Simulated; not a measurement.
**The substitutional impurity Ca_Ga in GaN (P6_3mc) at charge −1**

How does the lattice of GaN (P6_3mc) respond to Ca_Ga at charge −1, and which states lie at the filling edge? The model is a cell of 72 host atoms with 1 Ga taken out and 1 Ca put in.

Main program and level: unnamed code; plane-wave PAW DFT, r2SCAN; relaxation and single points of a defect supercell at fixed charge in a uniform background.

## (1) Starting point

The cell holds 72 atoms: 35 Ga, 36 N and 1 Ca. Cell: a = 9.550 Å, b = 9.550 Å, c = 10.368 Å, α = 90.0°, β = 90.0°, γ = 120.0°. It derives from GaN (space group P6_3mc). Nearest the centre at fractional (0.444, 0.556, 0.500): Ca34 at 0.00 Å, N11 at 1.95 Å, N43 at 1.95 Å, N35 at 1.95 Å, N40 at 1.95 Å, Ga9 at 3.18 Å, Ga13 at 3.18 Å, Ga41 at 3.18 Å. The cell carries charge −1.

Coordinates:

```xyz
72
Lattice="9.5498 0.0000 0.0000 -4.7749 8.2704 0.0000 0.0000 0.0000 10.3677" Properties=species:S:1:pos:R:3 pbc="T T T"
Ga    1.5916    0.9189    2.5873
Ga    0.0000    1.8379    5.1792
N     1.5916    0.9189    4.5405
N     0.0000    1.8379    1.9486
Ga    1.5916    0.9189    7.7711
Ga    0.0000    1.8379   10.3630
N     1.5916    0.9189    9.7243
N     0.0000    1.8379    7.1324
Ga    0.0000    3.6757    2.5873
Ga   -1.5916    4.5947    5.1792
N     0.0000    3.6757    4.5405
N    -1.5916    4.5947    1.9486
Ga    0.0000    3.6757    7.7711
Ga   -1.5916    4.5947   10.3630
N     0.0000    3.6757    9.7243
N    -1.5916    4.5947    7.1324
Ga   -1.5916    6.4325    2.5873
Ga   -3.1833    7.3515    5.1792
N    -1.5916    6.4325    4.5405
N    -3.1833    7.3515    1.9486
Ga   -1.5916    6.4325    7.7711
Ga   -3.1833    7.3515   10.3630
N    -1.5916    6.4325    9.7243
N    -3.1833    7.3515    7.1324
Ga    4.7749    0.9189    2.5873
Ga    3.1833    1.8379    5.1792
N     4.7749    0.9189    4.5405
N     3.1833    1.8379    1.9486
Ga    4.7749    0.9189    7.7711
Ga    3.1833    1.8379   10.3630
N     4.7749    0.9189    9.7243
N     3.1833    1.8379    7.1324
Ga    3.1833    3.6757    2.5873
Ca    1.5916    4.5947    5.1792
N     3.1833    3.6757    4.5405
N     1.5916    4.5947    1.9486
Ga    3.1833    3.6757    7.7711
Ga    1.5916    4.5947   10.3630
N     3.1833    3.6757    9.7243
N     1.5916    4.5947    7.1324
Ga    1.5916    6.4325    2.5873
Ga    0.0000    7.3515    5.1792
N     1.5916    6.4325    4.5405
N     0.0000    7.3515    1.9486
Ga    1.5916    6.4325    7.7711
Ga    0.0000    7.3515   10.3630
N     1.5916    6.4325    9.7243
N     0.0000    7.3515    7.1324
Ga    7.9582    0.9189    2.5873
Ga    6.3665    1.8379    5.1792
N     7.9582    0.9189    4.5405
N     6.3665    1.8379    1.9486
Ga    7.9582    0.9189    7.7711
Ga    6.3665    1.8379   10.3630
N     7.9582    0.9189    9.7243
N     6.3665    1.8379    7.1324
Ga    6.3665    3.6757    2.5873
Ga    4.7749    4.5947    5.1792
N     6.3665    3.6757    4.5405
N     4.7749    4.5947    1.9486
Ga    6.3665    3.6757    7.7711
Ga    4.7749    4.5947   10.3630
N     6.3665    3.6757    9.7243
N     4.7749    4.5947    7.1324
Ga    4.7749    6.4325    2.5873
Ga    3.1833    7.3515    5.1792
N     4.7749    6.4325    4.5405
N     3.1833    7.3515    1.9486
Ga    4.7749    6.4325    7.7711
Ga    3.1833    7.3515   10.3630
N     4.7749    6.4325    9.7243
N     3.1833    7.3515    7.1324
```

The host's dielectric constants go in as inputs: (5.83, 5.83, 6.02) for the electrons alone, (10.10, 10.10, 11.19) with the ions, computed on the host (DFPT, PBEsol, on the r2SCAN cell), and a cell off the functional's own equilibrium shifts the ionic part.

The cell's shortest repeat is 9.5 Å.

## (2) Relaxing the atoms, r2SCAN

Each atom starts 0.05 Å or so off its site in a random direction: a symmetric start keeps its symmetry, and would miss off-centre moves and Jahn–Teller distortions. Forces are taken at one point at (¼, ¼, ¼). The cell holds 1 electron more than the neutral one, with a uniform background that keeps it neutral on the whole.

The input, qm1.relax/input.yaml:

```yaml
crystal:
  lattice:
    - [9.54981763, 0.0, 0.0]
    - [-4.77490882, 8.27038467, 0.0]
    - [0.0, 0.0, 10.36766323]
  atoms:
    - { symbol: Ga, position: [0.22222222, 0.11111111, 0.24955312] }
    - { symbol: Ga, position: [0.11111111, 0.22222222, 0.49955312] }
    - { symbol: "N", position: [0.22222222, 0.11111111, 0.43794688] }
    - { symbol: "N", position: [0.11111111, 0.22222222, 0.18794688] }
    - { symbol: Ga, position: [0.22222222, 0.11111111, 0.74955312] }
    - { symbol: Ga, position: [0.11111111, 0.22222222, 0.99955312] }
    - { symbol: "N", position: [0.22222222, 0.11111111, 0.93794688] }
    - { symbol: "N", position: [0.11111111, 0.22222222, 0.68794688] }
    - { symbol: Ga, position: [0.22222222, 0.44444444, 0.24955312] }
    - { symbol: Ga, position: [0.11111111, 0.55555556, 0.49955312] }
    - { symbol: "N", position: [0.22222222, 0.44444444, 0.43794688] }
    - { symbol: "N", position: [0.11111111, 0.55555556, 0.18794688] }
    - { symbol: Ga, position: [0.22222222, 0.44444444, 0.74955312] }
    - { symbol: Ga, position: [0.11111111, 0.55555556, 0.99955312] }
    - { symbol: "N", position: [0.22222222, 0.44444444, 0.93794688] }
    - { symbol: "N", position: [0.11111111, 0.55555556, 0.68794688] }
    - { symbol: Ga, position: [0.22222222, 0.77777778, 0.24955312] }
    - { symbol: Ga, position: [0.11111111, 0.88888889, 0.49955312] }
    - { symbol: "N", position: [0.22222222, 0.77777778, 0.43794688] }
    - { symbol: "N", position: [0.11111111, 0.88888889, 0.18794688] }
    - { symbol: Ga, position: [0.22222222, 0.77777778, 0.74955312] }
    - { symbol: Ga, position: [0.11111111, 0.88888889, 0.99955312] }
    - { symbol: "N", position: [0.22222222, 0.77777778, 0.93794688] }
    - { symbol: "N", position: [0.11111111, 0.88888889, 0.68794688] }
    - { symbol: Ga, position: [0.55555556, 0.11111111, 0.24955312] }
    - { symbol: Ga, position: [0.44444444, 0.22222222, 0.49955312] }
    - { symbol: "N", position: [0.55555556, 0.11111111, 0.43794688] }
    - { symbol: "N", position: [0.44444444, 0.22222222, 0.18794688] }
    - { symbol: Ga, position: [0.55555556, 0.11111111, 0.74955312] }
    - { symbol: Ga, position: [0.44444444, 0.22222222, 0.99955312] }
    - { symbol: "N", position: [0.55555556, 0.11111111, 0.93794688] }
    - { symbol: "N", position: [0.44444444, 0.22222222, 0.68794688] }
    - { symbol: Ga, position: [0.55555556, 0.44444444, 0.24955312] }
    - { symbol: Ca, position: [0.44444444, 0.55555556, 0.49955312] }
    - { symbol: "N", position: [0.55555556, 0.44444444, 0.43794688] }
    - { symbol: "N", position: [0.44444444, 0.55555556, 0.18794688] }
    - { symbol: Ga, position: [0.55555556, 0.44444444, 0.74955312] }
    - { symbol: Ga, position: [0.44444444, 0.55555556, 0.99955312] }
    - { symbol: "N", position: [0.55555556, 0.44444444, 0.93794688] }
    - { symbol: "N", position: [0.44444444, 0.55555556, 0.68794688] }
    - { symbol: Ga, position: [0.55555556, 0.77777778, 0.24955312] }
    - { symbol: Ga, position: [0.44444444, 0.88888889, 0.49955312] }
    - { symbol: "N", position: [0.55555556, 0.77777778, 0.43794688] }
    - { symbol: "N", position: [0.44444444, 0.88888889, 0.18794688] }
    - { symbol: Ga, position: [0.55555556, 0.77777778, 0.74955312] }
    - { symbol: Ga, position: [0.44444444, 0.88888889, 0.99955312] }
    - { symbol: "N", position: [0.55555556, 0.77777778, 0.93794688] }
    - { symbol: "N", position: [0.44444444, 0.88888889, 0.68794688] }
    - { symbol: Ga, position: [0.88888889, 0.11111111, 0.24955312] }
    - { symbol: Ga, position: [0.77777778, 0.22222222, 0.49955312] }
    - { symbol: "N", position: [0.88888889, 0.11111111, 0.43794688] }
    - { symbol: "N", position: [0.77777778, 0.22222222, 0.18794688] }
    - { symbol: Ga, position: [0.88888889, 0.11111111, 0.74955312] }
    - { symbol: Ga, position: [0.77777778, 0.22222222, 0.99955312] }
    - { symbol: "N", position: [0.88888889, 0.11111111, 0.93794688] }
    - { symbol: "N", position: [0.77777778, 0.22222222, 0.68794688] }
    - { symbol: Ga, position: [0.88888889, 0.44444444, 0.24955312] }
    - { symbol: Ga, position: [0.77777778, 0.55555556, 0.49955312] }
    - { symbol: "N", position: [0.88888889, 0.44444444, 0.43794688] }
    - { symbol: "N", position: [0.77777778, 0.55555556, 0.18794688] }
    - { symbol: Ga, position: [0.88888889, 0.44444444, 0.74955312] }
    - { symbol: Ga, position: [0.77777778, 0.55555556, 0.99955312] }
    - { symbol: "N", position: [0.88888889, 0.44444444, 0.93794688] }
    - { symbol: "N", position: [0.77777778, 0.55555556, 0.68794688] }
    - { symbol: Ga, position: [0.88888889, 0.77777778, 0.24955312] }
    - { symbol: Ga, position: [0.77777778, 0.88888889, 0.49955312] }
    - { symbol: "N", position: [0.88888889, 0.77777778, 0.43794688] }
    - { symbol: "N", position: [0.77777778, 0.88888889, 0.18794688] }
    - { symbol: Ga, position: [0.88888889, 0.77777778, 0.74955312] }
    - { symbol: Ga, position: [0.77777778, 0.88888889, 0.99955312] }
    - { symbol: "N", position: [0.88888889, 0.77777778, 0.93794688] }
    - { symbol: "N", position: [0.77777778, 0.88888889, 0.68794688] }
  host:
    repeats: [3, 3, 2]
    atoms:
      - { symbol: Ga, position: [0.66666667, 0.33333333, 0.49910624] }
      - { symbol: Ga, position: [0.33333333, 0.66666667, 0.99910624] }
      - { symbol: "N", position: [0.66666667, 0.33333333, 0.87589376] }
      - { symbol: "N", position: [0.33333333, 0.66666667, 0.37589376] }
total_charge: -1
basis:
  ecutwfc: 500
  xc_grid: 2
hamiltonian:
  xc: r2scan
  pseudopotentials: { kind: paw, paw: { folder: soft_1 } }
kpoints:
  mp_grid: { grid: [1, 1, 1], shift: [0.25, 0.25, 0.25] }
scf:
  occupations: { method: fixed }
  max_iter: 60
output:
  forces: true
  charged_corrections:
    epsilon: [5.83, 5.83, 6.02]
    static_epsilon: [10.1, 10.1, 11.19]
    defect_position: [0.444444, 0.555556, 0.499553]
relax:
  f_tol: 0.02
  max_steps: 80
  random_displacement: { amplitude: 0.05, seed: 5597 }
checkpoint:
  write: "../qm1.relax.run"
  compress: false
  write_wavefunctions: true
  write_every: 100000
```

Launch:

```bash
$ dft run input.yaml --threads 4 --pin off --max-ram 15073MiB --backend cpu --events-out ev --progress --plain --runs-dir out
```

Numbers of over 12 decimals in the logs are rounded to 6 here.

The program printed:

```text
[... repeated set-up lines and file paths are left out, and long positions are rounded to six places ...]
Engine: dft, aarch64-unknown-linux-gnu
Pseudopotentials: kind: paw
Pseudopotential: Ga, paw, valence charge 13, recommended cutoff 500 eV (meta_gga), soft_1/Ga.paw
Pseudopotential: N, paw, valence charge 5, recommended cutoff 500 eV (meta_gga), soft_1/N.paw
Pseudopotential: Ca, paw, valence charge 10, recommended cutoff 500 eV (meta_gga), soft_1/Ca.paw
Functional definition: r2SCAN
  parameter k0 = 0.174
  parameter k1 = 0.065
  parameter a1 = 4.9479
  exchange = r2scan_x(k0 = k0, k1 = k1, a1 = a1)
  correlation = r2scan_c
Crystal: 72 atoms, lattice volume = 818.845 Å³
Basis set: ecut = 500 eV, 20899 PW (Γ), exchange–correlation on 144×144×160 points (8 copies of the dense FFT grid, shifted against one another)
Bands: 395, of which v1, the nominal top of the filled ones, is band 323 counted from 1 (322 counted from 0)
Symmetry: 1 space group operations
k-points: 1
Non-local potential: Ga, projectors of the file, l = 0: 2, l = 1: 2, l = 2: 3, l = 3: 1
Non-local potential: N, projectors of the file, l = 0: 2, l = 1: 2, l = 2: 1
Non-local potential: Ca, projectors of the file, l = 0: 3, l = 1: 2, l = 2: 2
PAW form: soft (Blöchl's): semilocal exchange-correlation on the pseudo side does not see the compensation charge
PAW frozen core: Ga, regenerated for the run's functional (the file was generated under x = pbe(κ = 0.804, μ = 0.219515), c = pbe(β = 0.066725))
PAW frozen core: N, regenerated for the run's functional (the file was generated under x = pbe(κ = 0.804, μ = 0.219515), c = pbe(β = 0.066725))
PAW frozen core: Ca, regenerated for the run's functional (the file was generated under x = pbe(κ = 0.804, μ = 0.219515), c = pbe(β = 0.066725))
PAW one-centre angular grid: Ga, 590 points (default); XC on 160 Gauss nodes
PAW one-centre angular grid: N, 302 points (default); XC on 160 Gauss nodes
PAW one-centre angular grid: Ca, 302 points (default); XC on 160 Gauss nodes
Initial density: superposition of atomic densities (chi_scale 0.1, normalization cell, long waves kept (reshape's long-wave potential 0.18 eV rms))
Initial wavefunctions: pseudopotential atomic-orbital guess
Functional: x = r2scan, c = r2scan; τ floored in thin density (d = 2e-4 eV/Å³)
SCF iter   1: F=—  HF=-148388.911938 eV  |F-HF|=—  |Δ(HF+E_count)|=         —  Δρ=1.13e-1  dr2=1.07e2  dr2_τ=1.09e1  ethr=3.10e-3  ⟨swp⟩=6.0  Hψ=1159  notcnv=0  defer=68
preconditioner: auto → Resta (q_TF=auto, 2.623 Å⁻¹)  ε∞=4.5  [insulator: Δε(μ)=4.220 eV  Ē_g=17.627 eV  n_scr=236 (ndim 8)  ℏωp=32.9 eV  f_vac=0.000  ε∞_Penn≈4.5]
SCF iter   2: F=—  HF=-148366.583380 eV  |F-HF|=—  |Δ(HF+E_count)|=    2.23e1  Δρ=5.13e-2  dr2=1.67e1  dr2_τ=1.35e0  ethr=3.10e-3  ⟨swp⟩=3.0  Hψ=766  notcnv=0  defer=69
SCF iter   3: F=—  HF=-148367.070969 eV  |F-HF|=—  |Δ(HF+E_count)|=   4.88e-1  Δρ=1.72e-2  dr2=2.09e0  dr2_τ=1.67e-1  ethr=2.58e-3  ⟨swp⟩=3.0  Hψ=664  notcnv=0  defer=69
SCF iter   4: F=—  HF=-148366.997589 eV  |F-HF|=—  |Δ(HF+E_count)|=   7.34e-2  Δρ=3.99e-3  dr2=1.16e-1  dr2_τ=1.26e-2  ethr=3.23e-4  ⟨swp⟩=2.0  Hψ=522  notcnv=0  defer=69
SCF iter   5: F=—  HF=-148367.026407 eV  |F-HF|=—  |Δ(HF+E_count)|=   2.88e-2  Δρ=2.49e-3  dr2=3.08e-2  dr2_τ=2.11e-3  ethr=1.79e-5  ⟨swp⟩=3.0  Hψ=654  notcnv=0  defer=70
SCF iter   6: F=—  HF=-148367.018968 eV  |F-HF|=—  |Δ(HF+E_count)|=   7.44e-3  Δρ=4.32e-4  dr2=1.79e-3  dr2_τ=8.69e-5  ethr=4.76e-6  ⟨swp⟩=2.0  Hψ=649  notcnv=0  defer=70
SCF iter   7: F=—  HF=-148367.019390 eV  |F-HF|=—  |Δ(HF+E_count)|=   4.22e-4  Δρ=2.02e-4  dr2=2.82e-4  dr2_τ=4.80e-5  ethr=2.78e-7  ⟨swp⟩=2.0  Hψ=718  notcnv=0  defer=70
SCF iter   8: F=—  HF=-148367.019365 eV  |F-HF|=—  |Δ(HF+E_count)|=   2.50e-5  Δρ=6.60e-5  dr2=3.15e-5  dr2_τ=2.57e-6  ethr=4.36e-8  ⟨swp⟩=2.0  Hψ=651  notcnv=0  defer=70
SCF iter   9: F=-148367.019389 eV  HF=-148367.019391 eV  |F-HF|=2.15e-6  |Δ(HF+E_count)|=   2.56e-5  Δρ=2.39e-5  dr2=4.97e-6  dr2_τ=4.64e-7  ethr=1.55e-9  ⟨swp⟩=4.0  Hψ=1136  notcnv=0
SCF 1 converged in 9 iterations: F = -148367.019389 eV  dr2 = 4.97e-6
  greatest PAW one-centre occupation: 0.996 electrons in one spin orbital (limit 2), on the Ca atom at site 33 (counted from 0), in its partial waves of l = 0
relax step   1: F+E_penalty+E_count = -148367.01938881 eV  Δ(F+E_penalty+E_count) = +0.000e0 eV  max|allowed force component| = 5.117e0 eV/Å  Δτ_max = 0.0000 Å  (9 SCF iters, dr2 threshold 1.00e-5 eV, accepted)
[... the SCF cycles and remarks between the steps are left out from here to the last step ...]
relax step   2: F+E_penalty+E_count = -148370.45396668 eV  Δ(F+E_penalty+E_count) = -3.435e0 eV  max|allowed force component| = 1.502e0 eV/Å  Δτ_max = 0.1921 Å  (6 SCF iters, dr2 threshold 1.00e-4 eV, accepted)
relax step   3: F+E_penalty+E_count = -148371.12895940 eV  Δ(F+E_penalty+E_count) = -6.750e-1 eV  max|allowed force component| = 2.084e-1 eV/Å  Δτ_max = 0.1060 Å  (6 SCF iters, dr2 threshold 1.00e-4 eV, accepted)
relax step   4: F+E_penalty+E_count = -148371.13708834 eV  Δ(F+E_penalty+E_count) = -8.129e-3 eV  max|allowed force component| = 3.141e-2 eV/Å  Δτ_max = 0.0123 Å  (6 SCF iters, dr2 threshold 2.72e-6 eV, accepted)
SCF iter   1: F=—  HF=-148371.136712 eV  |F-HF|=—  |Δ(HF+E_count)|=         —  Δρ=2.73e-4  dr2=2.44e-4  dr2_τ=5.25e-4  ethr=3.86e-7  ⟨swp⟩=4.0  Hψ=889  notcnv=0  defer=70
SCF iter   2: F=—  HF=-148371.136939 eV  |F-HF|=—  |Δ(HF+E_count)|=   2.27e-4  Δρ=1.41e-4  dr2=5.81e-5  dr2_τ=1.25e-6  ethr=3.77e-8  ⟨swp⟩=2.0  Hψ=754  notcnv=0  defer=66
SCF iter   3: F=—  HF=-148371.137471 eV  |F-HF|=—  |Δ(HF+E_count)|=   5.32e-4  Δρ=2.48e-5  dr2=5.93e-6  dr2_τ=6.11e-7  ethr=9.00e-9  ⟨swp⟩=2.0  Hψ=651  notcnv=0  defer=66
SCF iter   4: F=—  HF=-148371.137471 eV  |F-HF|=—  |Δ(HF+E_count)|=   3.48e-7  Δρ=1.22e-5  dr2=1.09e-6  dr2_τ=1.64e-7  ethr=9.18e-10  ⟨swp⟩=2.0  Hψ=646  notcnv=0  defer=66
SCF iter   5: F=—  HF=-148371.137471 eV  |F-HF|=—  |Δ(HF+E_count)|=   5.76e-9  Δρ=4.61e-6  dr2=1.99e-7  dr2_τ=4.87e-9  ethr=1.68e-10  ⟨swp⟩=2.0  Hψ=622  notcnv=0  defer=66
SCF iter   6: F=-148371.137471 eV  HF=-148371.137471 eV  |F-HF|=3.25e-8  |Δ(HF+E_count)|=   1.76e-8  Δρ=1.78e-6  dr2=2.36e-8  dr2_τ=1.65e-9  ethr=1.55e-11  ⟨swp⟩=3.0  Hψ=1045  notcnv=0
SCF 5 converged in 6 iterations: F = -148371.137471 eV  dr2 = 2.36e-8
relax step   5: F+E_penalty+E_count = -148371.13747111 eV  Δ(F+E_penalty+E_count) = -3.828e-4 eV  max|allowed force component| = 8.428e-3 eV/Å  Δτ_max = 0.0019 Å  (6 SCF iters, accepted)
NSCF: frozen V_eff on 1 k-points
the band table was solved once a step of the walk had ended and its energy, with any forces and stress, was formed, with the checks that follow a solve (1490 applications of the Hamiltonian). They found nothing against the state; [...]
iter 1 solved again at ethr=3.68e-12 eV; its pass at ethr=3.10e-3 eV (dr2=2.38e-8 eV) is discarded
SCF iter   1: F=—  HF=-148371.137471 eV  |F-HF|=—  |Δ(HF+E_count)|=         —  Δρ=1.78e-6  dr2=2.37e-8  dr2_τ=1.65e-9  ethr=3.68e-12  ⟨swp⟩=2.0  Hψ=1311  notcnv=0
SCF iter   2: F=-148371.137471 eV  HF=-148371.137471 eV  |F-HF|=1.16e-10  |Δ(HF+E_count)|=   1.05e-8  Δρ=7.61e-7  dr2=5.75e-9  dr2_τ=2.98e-10  ethr=3.66e-12  ⟨swp⟩=3.0  Hψ=1041  notcnv=0
SCF 6 converged in 2 iterations: F = -148371.137471 eV  dr2 = 5.75e-9
NSCF: frozen V_eff on 1 k-points
the band table was solved once a step of the walk had ended and its energy, with any forces and stress, was formed, with the checks that follow a solve (1117 applications of the Hamiltonian). They found nothing against the state; [...]
SCF converged after 2 iterations
Free energy (F): -148371.137471 eV
Harris-Foulkes:  -148371.137471 eV  (|F-HF|=1.16e-10)
Internal energy: -148371.137471 eV  (E = F + TS)
E sigma→0 (E₀):  -148371.137471 eV
Fermi energy:    9.678220 eV
--- Per-component energies (eV) ---
  E_band       = -578.548011
  E_kinetic    = 8836.229823
  E_local      = -50630.174542  (includes V_loc(G=0)·N_el)
  E_nonlocal   = -1728.219476
  E_hartree    = 31884.052054
  E_xc         = -4259.474728
  E_vxc        = -5190.313402  (∫ρ·V_xc dr)
  E_paw        = -75953.701016  (= ΣΔE_a)
  E_vpaw       = -15918.259313  (= ΣTr[D̂ρ^β])
  E_aug_tail   = 0.000876  (compensation charges beyond the density's cutoff)
  E_vtau       = 284.084300  (kinetic-family band-sum trace: ∫τ·v_τ [+ j·A + Jᵃ·Aᵃ] dr)
  E_ewald      = -56495.708178
  E_core_change = -24.142285  (= ΣΔE_core)
  E_smearing   = -0.000000  (= −TS)
  E_closure    = 0.000000  (closes the sum)
  E_deformation_potential = -18.254552  (in the stress; not in F)
  Σ components = -148371.137471   (vs F -148371.137471, Δ=0.00e0)
--- Forces (eV/Å), atoms counted from 1 ---
  atom   1  Ga    -0.00158902     0.00263386     0.00237996
  atom   2  Ga    -0.00390579     0.00134771     0.00104143
  [... 6 atoms left out ...]
  atom   9  Ga     0.00293688     0.00209427    -0.00341524
  [... 1 atom left out ...]
  atom  11  N      0.00292942    -0.00064525     0.00219019
  [... 1 atom left out ...]
  atom  13  Ga     0.00060122     0.00031782    -0.00282103
  [... 19 atoms left out ...]
  atom  33  Ga    -0.00042496     0.00111769     0.00047533
  atom  34  Ca     0.00173401    -0.00065768     0.00150933
  atom  35  N      0.00033438    -0.00229546    -0.00020604
  [... 4 atoms left out ...]
  atom  40  N      0.00022489    -0.00061977     0.00211171
  atom  41  Ga    -0.00321087    -0.00479403    -0.00381677
  [... 1 atom left out ...]
  atom  43  N     -0.00024598     0.00188722     0.00355836
  [... 1 atom left out ...]
  atom  45  Ga    -0.00342887     0.00067235     0.00113044
  [... 27 atoms left out ...]
  max |Σ_I F_I| component: 3.79e-3 eV/Å
--- Charged-cell corrections in eV (Makov–Payne, q = -1.000 e, ε = [10.100, 10.100, 11.190]) ---
  F (periodic)     = -148371.137471  (uncorrected; the corrections below are reported, never added to it)
  E_corr1          = +0.209877  (monopole, q²α_M/2ε̄L, of the cell on which ε is isotropic)
  F Makov-Payne    = -148370.927594  (F + E_corr1; no measured alignment; for a localised charge, not one spread in a band: unchecked)
  no potential alignment in this run, which stands beside a crystal: run the host's input off dft write-host-input, and read the two finished runs by dft place-levels (neither reads a slab, a wire or a sheet, whose cell leaves a vacuum)
--- Band table (eV) ---
  k-point 0: bands = ["-29.2141", "-9.7850", "-9.7817", "-9.7436", [... 387 left out ...] "18.6356", "18.7115", "18.7365", "18.7978"]
--- Relaxed structure (5 steps of the walk, 5 accepted, 0 SCFs on fresh bases) ---
  F+E_penalty+E_count = -148371.13747111 eV   max|allowed force component| = 8.428e-3 eV/Å
  atoms:
    - { symbol: Ga, position: [0.222514, 0.110436, 0.249483] }
    - { symbol: Ga, position: [0.108167, 0.221257, 0.498094] }
    [... 6 atoms left out ...]
    - { symbol: Ga, position: [0.217987, 0.441589, 0.247045] }
    [... 1 atom left out ...]
    - { symbol: N, position: [0.193738, 0.430129, 0.428037] }
    [... 1 atom left out ...]
    - { symbol: Ga, position: [0.222001, 0.443526, 0.754135] }
    [... 19 atoms left out ...]
    - { symbol: Ga, position: [0.558108, 0.441295, 0.246834] }
    - { symbol: Ca, position: [0.444706, 0.554607, 0.498256] }
    - { symbol: N, position: [0.569495, 0.429904, 0.428171] }
    [... 4 atoms left out ...]
    - { symbol: N, position: [0.444717, 0.554723, 0.712666] }
    - { symbol: Ga, position: [0.557838, 0.781411, 0.247085] }
    [... 1 atom left out ...]
    - { symbol: N, position: [0.569207, 0.805599, 0.428082] }
    [... 1 atom left out ...]
    - { symbol: Ga, position: [0.555916, 0.777427, 0.754116] }
    [... 27 atoms left out ...]
```

The job ended after 2.5 min (4 threads of Arm Neoverse V2, shared host; peak memory 2.8 GiB).

[end of part 1 of 2]

[Logs are printed without paths, hosts, clocks, repeated set-up lines and the standing remarks that a program may print on its own settings, such as how far it seeks lower states.]

[Hosts, paths, dates, database ids (printed as entryN), source tags and the programs' standing remarks are cut or masked in the printed files.]

[A defect's name tells the site on which it was built; relaxed atoms can leave that site.]

[For some hosts the program warned that the k-mesh of the response run may be too coarse for force constants and the static dielectric constant; such warnings are not shown here.]
